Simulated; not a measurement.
# SnSe2: convergence and level of theory in optics, part 2 of 2

Settings are changed, step by step, from a base run on SnSe2.

DFT, PBE, plane-wave PAW, default files, scalar-relativistic, independent-particle optical response without local fields.

So far. Step 4 (Hybrid HSE06): Against “base functional on a coarse mesh, 7×7×4”: ε∞ goes from 12.3 to 8.61 and the least direct gap goes from 1.10 to 1.93 eV, at 360 times that run's time. Step 5 (Functional LDA): ε∞ goes from 11.5 to 12.7, the least direct gap goes from 1.10 to 0.879 eV, the onset goes from 1.27 to 1.13 eV and the main peak goes from 3.87 to 3.78 eV, at about the same cost.

In doubt: masses and optical values from hybrid runs of this build are listed as unsure, which bears on optical spectra.

## (6) Functional r2SCAN (continued)

Level of this step: DFT, r2SCAN, plane-wave PAW, default files, scalar-relativistic, independent-particle optical response without local fields.

The Im ε, E ∥ x or y has structure finer than the step of the table below, so its rows give means over 0.5 eV, whole bins alone (the curve runs from 0 to 20 eV). Peaks (eV: height): base run 3.85: 19.1, 5.00: 17.4, 8.45: 5.70; functional r2SCAN 4.25: 16.8, 5.50: 16.5, 9.05: 5.24.

The runs together, line E ∥ x or y. Table of Im ε, E ∥ x or y by photon energy; means over each step:

```csv
photon energy (eV),base run,functional r2SCAN
0.5,0,0
1.0,0.0342,0
1.5,2.27,0.360
2.0,5.24,2.36
2.5,6.88,4.92
3.0,7.09,5.27
3.5,16.4,8.01
4.0,17.6,15.0
4.5,15.5,13.9
5.0,16.1,14.6
5.5,11.0,15.2
6.0,8.60,10.5
6.5,5.58,8.10
7.0,4.14,5.28
7.5,2.69,4.07
8.0,3.46,2.63
8.5,5.04,3.16
9.0,3.48,4.69
9.5,2.73,3.49
10.0,2.10,2.79
10.5,1.75,2.14
11.0,1.55,1.74
11.5,1.28,1.59
12.0,1.04,1.35
12.5,0.973,1.11
13.0,0.932,0.971
13.5,0.906,0.925
14.0,0.813,0.935
14.5,0.612,0.849
15.0,0.471,0.702
15.5,0.414,0.534
16.0,0.382,0.453
16.5,0.309,0.395
17.0,0.296,0.365
17.5,0.294,0.306
18.0,0.265,0.294
18.5,0.246,0.288
19.0,0.209,0.257
19.5,0.183,0.244
```

ε∞ goes from 11.5 to 9.63, the least direct gap goes from 1.10 to 1.54 eV, the onset goes from 1.27 to 1.59 eV and the main peak goes from 3.87 to 4.25 eV, at about the same cost.

## (7) Static response with local fields, r2SCAN

A static field by perturbation theory: the induced potential is included, and the Born charges come with it.

This step: DFT, r2SCAN, plane-wave PAW, default files, scalar-relativistic, static field response by perturbation theory with local fields.

input.yaml

```yaml
crystal:
  lattice:
    - [3.811, 0.0, 0.0]
    - [-1.9055, 3.3004228138, 0.0]
    - [0.0, 0.0, 6.136]
  atoms:
    - { symbol: Sn, position: [0.0, 0.0, 0.0] }
    - { symbol: Se, position: [0.6666666667, 0.3333333333, 0.751] }
    - { symbol: Se, position: [0.3333333333, 0.6666666667, 0.249] }
kpoints:
  mp_grid: { grid: [7, 7, 4] }
scf:
  occupations: { method: fixed }
hamiltonian:
  xc: r2scan
  pseudopotentials: { kind: paw }
dielectric: {}
```

Started as:

```
dft run input.yaml --threads 4 --pin off --max-ram 8192MiB --backend cpu --events-out ev --progress --plain --runs-dir out
```

Numbers of over 12 decimals in the logs are rounded to 6 here.

What it wrote:

```text
[...]
Crystal: 3 atoms, lattice volume = 77.178 Å³
Basis set: ecut = 500 eV, 1949 PW (Γ), exchange–correlation on 120×120×180 points (64 copies of the dense FFT grid, shifted against one another)
Bands: 28, of which v1, the nominal top of the filled ones, is band 23 counted from 1 (22 counted from 0)
[...]
k-points: 60 of 196 (irreducible under 2 space group operations, time reversal used)
[...]
SCF 1 converged in 9 iterations: F = -16996.118582 eV  dr2 = 1.39e-11
[...]
DFPT response loops at Γ: preconditioner auto → Resta (q_TF=auto, 2.503 Å⁻¹)  ε∞=7.4 (no band partly filled); β = 1.00, the filter's whole step (`scf.mixing.beta` (0.50) is not read by the response loops at its default; to damp them type it under 1.00, their step now; it binds the ground state too); Broyden in place of MSR1
[...]
Bands: 24, of which v1, the nominal top of the filled ones, is band 23 counted from 1 (22 counted from 0)
k-points: 420 of 1568 (irreducible under 4 space group operations)
[...]
SCF 1 converged in 4 iterations: F = -16996.109396 eV  dr2 = 7.40e-9
[...]
SCF converged after 9 iterations
Free energy (F): -16996.118582 eV
[...]
Fermi energy:    7.822223 eV
[...]
ε∞ (high-frequency dielectric tensor):
[...]
solved inside a basis spanned on kpoints, on 14×14×8 k-points, its susceptibility summed on 16×16×10: ε∞ is read to err by 3.4e-2, Z* by 2.1e-2 e (field_mesh: kpoints solves on kpoints); Z* is corrected for what the basis lacks
```

Run time: 1.7 min. Hardware: 4 threads of AMD EPYC 9R45, shared host; peak memory 3.5 GiB.

This step gave:

```
electronic dielectric constant ε∞, mean over x, y and z (by symmetry where fewer were run) : 8.837
```

ε∞ with local fields:

```
9.63 0.00 0.00
0.00 9.63 0.00
0.00 0.00 7.25
```

Diagonal elements. Born, by row:

```csv
atom,Z*xx (e),Z*yy (e),Z*zz (e)
Sn1,5.047,5.047,1.858
Se2,-2.524,-2.524,-0.929
Se3,-2.524,-2.524,-0.929
```

The principal values of the ε∞ with local fields are 7.25, 9.63 and 9.63.

## (8) Cost and result

Missteps, static runs and runs along another axis are left out of this table.

Times are for 4 threads of AMD EPYC 9R45, shared host. Results by setting:

```csv
no.,run,"electronic dielectric constant ε∞, mean over x, y and z (by symmetry where fewer were run)",least direct gap on the mesh (eV),time,memory (GiB)
1,spectrum,11.51,1.104,27 s,1.1
2,"base functional on a coarse mesh, 7×7×4 (k not converged)",12.29,1.102,0.95 s,0.41
3,hybrid HSE06 (k not converged),8.612,1.926,5.7 min,1.6
4,functional LDA,12.65,0.8788,27 s,1.2
5,functional r2SCAN,9.633,1.537,32 s,1.4
```

## (9) Summary of results

```
electronic dielectric constant ε∞, mean over x, y and z (by symmetry where fewer were run) (independent particles)                                  : 11.5
absorption onset, first axis (α over 10⁴ cm⁻¹, or the direct gap if that lies higher)                                                               : 1.27 eV
main peak of Im epsilon, first axis                                                                                                                 : 3.87 eV
centre of weight of the strongest loss peak in the window, first axis                                                                               : 17.4 eV
photocurrent from vertical transitions in a film 500 nm thick on a perfect mirror (two passes), AM1.5G, no front reflection, all carriers collected : 37.6 mA/cm²
electronic dielectric constant ε∞, mean over x, y and z (by symmetry where fewer were run) (static response with local fields, r2SCAN)              : 8.84
```

What this shows: ε∞ moves most in “hybrid HSE06, against base functional on a coarse mesh, 7×7×4” (-30 %), “functional r2SCAN” (-16 %) and “functional LDA” (+10 %). The absorption coefficient passes 10⁴ cm⁻¹ at 1.27 eV, in the infrared, so it absorbs across the visible. Across the runs of step 8 the electronic dielectric constant ε∞, mean over x, y and z (by symmetry where fewer were run) runs from 8.61 (hybrid HSE06 (k not converged)) to 12.7 (functional LDA), while the wall time spans a factor of 360. In the base spectrum excitons and phonon-assisted transitions are missing, and so are local fields; PBE gaps are as a rule too small, which pulls the onset down and ε∞ up. In the base run ε includes the program's bounded estimate of what the bands above those summed add. Spin-orbit coupling is left out although heavy atoms are present.

[Logs are printed without paths, hosts, clocks, repeated set-up lines and the standing remarks that a program may print on its own settings, such as how far it seeks lower states.]

[Hosts, paths, dates, database ids (printed as entryN), source tags and the programs' standing remarks are cut or masked in the printed files.]
